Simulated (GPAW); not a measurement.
Entries from a set of simulations; values are calculated unless marked as measured.

```xyz
24
Lattice="6.340 0.000 0.000 -3.170 5.491 0.000 0.000 0.000 7.066" Properties=species:S:1:pos:R:3 pbc="T T T" subject="Y L₃-edge XANES of Y on a Zr site in ZrB2" method="X-ray absorption from dipole matrix elements to empty bands, plane-wave PAW PBE (and 2 further levels or steps)" program="GPAW 26.7.0" settings_of_one_run="absorber element Y, edge L3, core hole XCH, cutoff 400 eV, 4×4×3 k-mesh, smearing width 0.1 eV, collinear spin, charge keyword -1 e, hole distance 6.34 Å, k mesh spectrum 5×5×4, empty bands 156, core width tabulated 1.5 eV, starting moments on Y, summing to 0.5 μB" cost="7 runs, 62 min in all on 4 MPI ranks of Arm Neoverse V1, shared host (the runs of this entry)" notes="Only the L₃ part is meant: spin–orbit coupling of the core level isn’t computed and the L₂ copy isn’t added. The holes are only 6.3 Å apart, so the shape is probably not converged with cell size; no larger cell was run here." absorber_and_edge="Y L₃, atom 1 of the ground-state input (counted from 1)" surroundings="12 B at 2.57 Å (12-fold; the defect atom itself)" highest_intensity_below_24_ev="4.2 eV above the zero, height 2.73"
Y     0.000    0.000    0.000
Zr    0.000    0.000    3.533
Zr   -1.585    2.745    0.000
Zr    3.170    0.000    0.000
Zr   -1.585    2.745    3.533
Zr    3.170    0.000    3.533
Zr    1.585    2.745    0.000
Zr    1.585    2.745    3.533
B     1.597    0.922    1.792
B     1.597    0.922    5.274
B     0.000    3.660    1.779
B     4.743    0.922    1.792
B     0.000    3.660    5.287
B     4.743    0.922    5.274
B     3.170    3.647    1.792
B     3.170    3.647    5.274
B     0.000    1.844    1.792
B     0.000    1.844    5.274
B    -1.573    4.569    1.792
B     3.170    1.830    1.779
B    -1.573    4.569    5.274
B     3.170    1.830    5.287
B     1.573    4.569    1.792
B     1.573    4.569    5.274
```

[Logs are printed without paths, hosts, clocks, repeated set-up lines and the standing remarks that a program may print on its own settings, such as how far it seeks lower states.]

[Hosts, paths, dates, database ids (printed as entryN), source tags and the programs' standing remarks are cut or masked in the printed files.]

[Lists of maxima count a maximum above −3 eV only where it reaches 4 % of the highest in the window and stands out from its surroundings by 2 % of it (1.5 % where it reaches 55 %); shoulders and weaker maxima are passed over, and of the rest the first, up to two pre-edge ones and the few strongest are named.]
